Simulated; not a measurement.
**Magnetic state of MnCuAs from several starts**

Aim: find out whether MnCuAs carries moments, and which collinear order costs least.

Program: an electronic-structure code. Level of theory: PBEsol; plane-wave spin-polarised DFT, collinear, default PAW files, self-consistent single point. Results are calculated unless marked as measured.

Most raw output is cut from this account.

In doubt: warnings of the run leave room for a lower electronic state (steps 2, 4, 5, 6, 7), so energies may not be the lowest and differences between runs may mislead.

## (1) Starting point

The structure is tetragonal, space group P4/nmm (No. 129). Conventional cell: a = 3.699 Å, b = 3.699 Å, c = 6.408 Å, α = 90.00°, β = 90.00°, γ = 90.00°. Mn has 5 As at 2.49 to 2.64 Å and 4 Cu at 2.84 Å nearest. Nearest to Cu lie 4 As at 2.56 Å and 4 Cu at 2.62 Å and 4 Mn at 2.84 Å. Nearest to As lie 5 Mn at 2.49 to 2.64 Å and 4 Cu at 2.56 Å. Farther neighbours are not listed.

## (2) Start 1: ferro ++

The density is converged from the given moments; the state reached depends on that start.

All moments start parallel, the simplest order.

input.yaml reads:

```yaml
crystal:
  lattice:
    - [3.699491, 0.0, 0.0]
    - [0.0, 3.699491, 0.0]
    - [0.0, 0.0, 6.408422]
  atoms:
    - { symbol: Mn, position: [0.0, 0.5, 0.16402], spin: 3.5 }
    - { symbol: Mn, position: [0.5, 0.0, 0.83598], spin: 3.5 }
    - { symbol: Cu, position: [0.0, 0.0, 0.5] }
    - { symbol: Cu, position: [0.5, 0.5, 0.5] }
    - { symbol: As, position: [0.0, 0.5, 0.776246] }
    - { symbol: As, position: [0.5, 0.0, 0.223754] }
magnetization:
  spin_polarized: true
kpoints:
  mp_grid: { grid: [10, 10, 6] }
hamiltonian:
  xc: pbesol
scf:
  occupations: { method: fermi_dirac, width: 0.1 }
checkpoint:
  write: ground.run
  compress: false
  write_wavefunctions: false
  write_every: 100000
```

The run is started by

```console
$ dft run input.yaml --threads 8 --pin off --max-ram 15360MiB --backend cpu --events-out ev --progress --plain --runs-dir out
```

Wall time 10 s (8 threads of Arm Neoverse V2, shared host); peak memory 1 GiB; 77 s of CPU time.

Site moment by atom:

```
atom  site moment (μB)
 Mn1              3.34
 Mn2              3.34
 Cu3              0.04
 Cu4              0.04
 As5             -0.03
 As6             -0.03
```

The run ends ferromagnetic, with moments up to 3.34 μB.

## (3) Start 2: antiferro +−

Now an order with opposed moments, at the same cutoff and smearing.

Changes to input.yaml since step 2:

```diff
@@ -7,3 +7,3 @@
     - { symbol: Mn, position: [0.0, 0.5, 0.16402], spin: 3.5 }
-    - { symbol: Mn, position: [0.5, 0.0, 0.83598], spin: 3.5 }
+    - { symbol: Mn, position: [0.5, 0.0, 0.83598], spin: -3.5 }
     - { symbol: Cu, position: [0.0, 0.0, 0.5] }
```

Run time: 17 s. Hardware: 8 threads; peak memory 0.99 GiB.

Site moment by atom:

```
atom  site moment (μB)
 Mn1              3.34
 Mn2             -3.34
 Cu3              0.00
 Cu4              0.00
 As5              0.00
 As6              0.00
```

The run ends antiferromagnetic, with moments up to 3.34 μB, 47.7 meV an atom below the first run in free energy.

## (4) Order 3, typed as antiferro q=(0,0,1/2) +−+−

Wavevectors q are in fractions of the reciprocal vectors of the first cell as typed.

This order needs a doubled cell of 12 atoms.

input.yaml, the sections that differ from step 3:

```yaml
crystal:
  lattice:
    - [3.699491, 0.0, 0.0]
    - [0.0, 3.699491, 0.0]
    - [0.0, 0.0, 12.816844]
  atoms:
    - { symbol: Mn, position: [0.0, 0.5, 0.08201], spin: 3.5 }
    - { symbol: Mn, position: [0.0, 0.5, 0.58201], spin: -3.5 }
    - { symbol: Mn, position: [0.5, 0.0, 0.41799], spin: 3.5 }
    - { symbol: Mn, position: [0.5, 0.0, 0.91799], spin: -3.5 }
    - { symbol: Cu, position: [0.0, 0.0, 0.25] }
    - { symbol: Cu, position: [0.0, 0.0, 0.75] }
    - { symbol: Cu, position: [0.5, 0.5, 0.25] }
    - { symbol: Cu, position: [0.5, 0.5, 0.75] }
    - { symbol: As, position: [0.0, 0.5, 0.388123] }
    - { symbol: As, position: [0.0, 0.5, 0.888123] }
    - { symbol: As, position: [0.5, 0.0, 0.111877] }
    - { symbol: As, position: [0.5, 0.0, 0.611877] }
kpoints:
  mp_grid: { grid: [10, 10, 3] }
# magnetization, hamiltonian, scf, checkpoint: as in step 3
```

The job ended after 18 s (8 threads; peak memory 2 GiB; 2.2 min of CPU time).

Site moment by atom:

```
atom  site moment (μB)
 Mn1              3.35
 Mn2             -3.35
 Mn3              3.35
 Mn4             -3.35
 Cu5              0.04
 Cu6             -0.04
 Cu7              0.04
 Cu8             -0.04
 As9              0.02
As10             -0.02
As11              0.02
As12             -0.02
```

The run ends antiferromagnetic, with moments up to 3.35 μB, 37.3 meV an atom below the first run in free energy.

## (5) Run 4 (antiferro q=(1/2,1/2,1/2) +−+−)

A self-consistent run from these starting moments shows which magnetic state they lead to.

This order needs a doubled cell of 12 atoms.

This run holds the same structure in another cell (a 3.699 → 7.399 Å, b 3.699 → 5.232 Å, c 12.817 → 7.400 Å, α 90.0 → 69.3°, β 90.0 → 60.0°, γ 90.0 → 45.0°).

input.yaml, the sections that differ from step 4:

```yaml
crystal:
  lattice:
    - [7.398982, 0.0, 0.0]
    - [3.699491, 3.699491, 0.0]
    - [3.699491, 0.0, 6.408422]
  atoms:
    - { symbol: Mn, position: [0.66799, 0.5, 0.16402], spin: 3.5 }
    - { symbol: Mn, position: [0.16799, 0.5, 0.16402], spin: -3.5 }
    - { symbol: Mn, position: [0.83201, 0.0, 0.83598], spin: 3.5 }
    - { symbol: Mn, position: [0.33201, 0.0, 0.83598], spin: -3.5 }
    - { symbol: Cu, position: [0.75, 0.0, 0.5] }
    - { symbol: Cu, position: [0.25, 0.0, 0.5] }
    - { symbol: Cu, position: [0.75, 0.5, 0.5] }
    - { symbol: Cu, position: [0.25, 0.5, 0.5] }
    - { symbol: As, position: [0.361877, 0.5, 0.776246] }
    - { symbol: As, position: [0.861877, 0.5, 0.776246] }
    - { symbol: As, position: [0.138123, 0.0, 0.223754] }
    - { symbol: As, position: [0.638123, 0.0, 0.223754] }
kpoints:
  mp_grid: { grid: [10, 10, 10] }
# magnetization, hamiltonian, scf, checkpoint: as in step 4
```

Wall time 59 s (8 threads); peak memory 4.5 GiB.

The run ends antiferromagnetic, with moments up to 3.34 μB, 22.0 meV an atom below the first run in free energy.

## (6) Order 5, typed as antiferro q=(0,1/2,1/2) +−+−

The cell is doubled to 12 atoms to hold this order.

This run holds the same structure in another cell (a 7.399 → 3.699 Å, b 5.232 → 7.399 Å, α 69.3 → 60.0°, β 60.0 → 90.0°, γ 45.0 → 90.0°).

input.yaml, the sections that differ from step 5:

```yaml
crystal:
  lattice:
    - [3.699491, 0.0, 0.0]
    - [0.0, 7.398982, 0.0]
    - [0.0, 3.699491, 6.408422]
  atoms:
    - { symbol: Mn, position: [0.0, 0.16799, 0.16402], spin: 3.5 }
    - { symbol: Mn, position: [0.0, 0.66799, 0.16402], spin: -3.5 }
    - { symbol: Mn, position: [0.5, 0.58201, 0.83598], spin: 3.5 }
    - { symbol: Mn, position: [0.5, 0.08201, 0.83598], spin: -3.5 }
    - { symbol: Cu, position: [0.0, 0.75, 0.5] }
    - { symbol: Cu, position: [0.0, 0.25, 0.5] }
    - { symbol: Cu, position: [0.5, 0.0, 0.5] }
    - { symbol: Cu, position: [0.5, 0.5, 0.5] }
    - { symbol: As, position: [0.0, 0.861877, 0.776246] }
    - { symbol: As, position: [0.0, 0.361877, 0.776246] }
    - { symbol: As, position: [0.5, 0.888123, 0.223754] }
    - { symbol: As, position: [0.5, 0.388123, 0.223754] }
kpoints:
  mp_grid: { grid: [10, 6, 6] }
# magnetization, hamiltonian, scf, checkpoint: as in step 5
```

Run time: 44 s. Hardware: 8 threads; peak memory 3.5 GiB; 5.7 min of CPU time.

The run ends antiferromagnetic, with moments up to 3.33 μB, 4.20 meV an atom below the first run in free energy.

## (7) Order 6, typed as antiferro q=(0,1/2,0) +−+−

This order needs a doubled cell of 12 atoms.

This run holds the same structure in another cell (c 7.400 → 6.408 Å, α 60.0 → 90.0°).

input.yaml, the sections that differ from step 6:

```yaml
crystal:
  lattice:
    - [3.699491, 0.0, 0.0]
    - [0.0, 7.398982, 0.0]
    - [0.0, 0.0, 6.408422]
  atoms:
    - { symbol: Mn, position: [0.0, 0.25, 0.16402], spin: 3.5 }
    - { symbol: Mn, position: [0.0, 0.75, 0.16402], spin: -3.5 }
    - { symbol: Mn, position: [0.5, 0.0, 0.83598], spin: 3.5 }
    - { symbol: Mn, position: [0.5, 0.5, 0.83598], spin: -3.5 }
    - { symbol: Cu, position: [0.0, 0.0, 0.5] }
    - { symbol: Cu, position: [0.0, 0.5, 0.5] }
    - { symbol: Cu, position: [0.5, 0.25, 0.5] }
    - { symbol: Cu, position: [0.5, 0.75, 0.5] }
    - { symbol: As, position: [0.0, 0.25, 0.776246] }
    - { symbol: As, position: [0.0, 0.75, 0.776246] }
    - { symbol: As, position: [0.5, 0.0, 0.223754] }
    - { symbol: As, position: [0.5, 0.5, 0.223754] }
kpoints:
  mp_grid: { grid: [10, 5, 6] }
# magnetization, hamiltonian, scf, checkpoint: as in step 6
```

The job ended after 37 s (8 threads; peak memory 2.9 GiB; 4.7 min of CPU time).

The run ends antiferromagnetic, with moments up to 3.32 μB, 2.47 meV an atom above the first run in free energy.

## (8) The states side by side

Lowest of the starts tried; no proof of the ground state. Ranking, by row:

```
                   typed order        final state  order kept  energy over the lowest (meV an atom)  energy (meV a magnetic atom)  largest moment (μB)  net moment (μB a cell)  atoms
                  antiferro +-  antiferromagnetic         yes                                     0                             0                3.339                       0      6
    antiferro q=(0,0,1/2) +-+-  antiferromagnetic         yes                                 10.43                         31.28                3.353                       0     12
antiferro q=(1/2,1/2,1/2) +-+-  antiferromagnetic         yes                                 25.72                         77.17                3.338                       0     12
  antiferro q=(0,1/2,1/2) +-+-  antiferromagnetic         yes                                 43.54                         130.6                3.328                       0     12
                      ferro ++      ferromagnetic         yes                                 47.73                         143.2                3.344                   7.116      6
    antiferro q=(0,1/2,0) +-+-  antiferromagnetic         yes                                  50.2                         150.6                3.322                       0     12
```

## (9) Check by the couplings

Couplings from a run on the lowest state (constrained moments), the nearest shells, then any above a tenth of the largest J:

```
 pair  distance (Å)  mean J (meV)  range within the shell (meV)
Mn–Mn          3.36         -17.8                             0
Mn–Mn          3.70          3.42                             0
Mn–Mn          5.04         -4.07                             0
Mn–Mn          5.23          9.62                             0
Mn–Mn          6.22         0.510                             0
Mn–Mn          6.41         -3.63                             0
Mn–Mn          7.26        -0.970                             0
Mn–Mn          7.40        -0.106                           2.1
```

With E = −Σ J e·e over ordered pairs, summed pair by pair out to 11.61 Å, the orders cost (meV a magnetic atom):

```
                   typed order  self-consistent  from the couplings
                  antiferro +-              0.0                 0.0
    antiferro q=(0,0,1/2) +-+-             31.3                33.0
antiferro q=(1/2,1/2,1/2) +-+-             77.2                96.5
  antiferro q=(0,1/2,1/2) +-+-            130.6               156.9
                      ferro ++            143.2               184.2
    antiferro q=(0,1/2,0) +-+-            150.6               171.7
```

## (10) Outcome

```json
{"lowest state found": "antiferromagnetic (typed antiferro +−)", "largest site moment in that state": "3.34 μB", "net moment a cell in that state": "0 μB", "next state": "antiferromagnetic, 31.3 meV a magnetic atom higher"}
```

What this shows: Of the runs that finished, the antiferromagnetic state from the start «antiferro +−» lies lowest, with moments up to 3.34 μB, 31 meV a magnetic atom below the next, another antiferromagnetic state. The moments on Mn change by no more than 1 % between the orders, so they keep their size. The couplings rank the orders otherwise than the self-consistent runs; why was not tested.

Caveats: The k meshes of the cells are not all equivalent, which blurs small differences. Only free energies at a smearing of 0.1 eV are compared; with states at the Fermi level the differences shift at zero width. Only 6 distinct collinear end states were compared; further patterns, canted and longer-period orders are not in the ranking. The cell is a computed entry of a database, at its computed volume; whether it is the phase that this substance takes at low temperature was not checked, so the results belong to this structure alone.

[Logs and program files are shortened in this print: banners, set-up blocks, solver, clock and traceback lines can be left out without a mark of their own.]

[Logs are printed without paths, hosts, clocks, repeated set-up lines and the standing remarks that a program may print on its own settings, such as how far it seeks lower states.]

[Hosts, paths, dates, database ids (printed as entryN), source tags and the programs' standing remarks are cut or masked in the printed files.]

[Where a cell is said to come from a database of computed structures, the database is the Materials Project.]
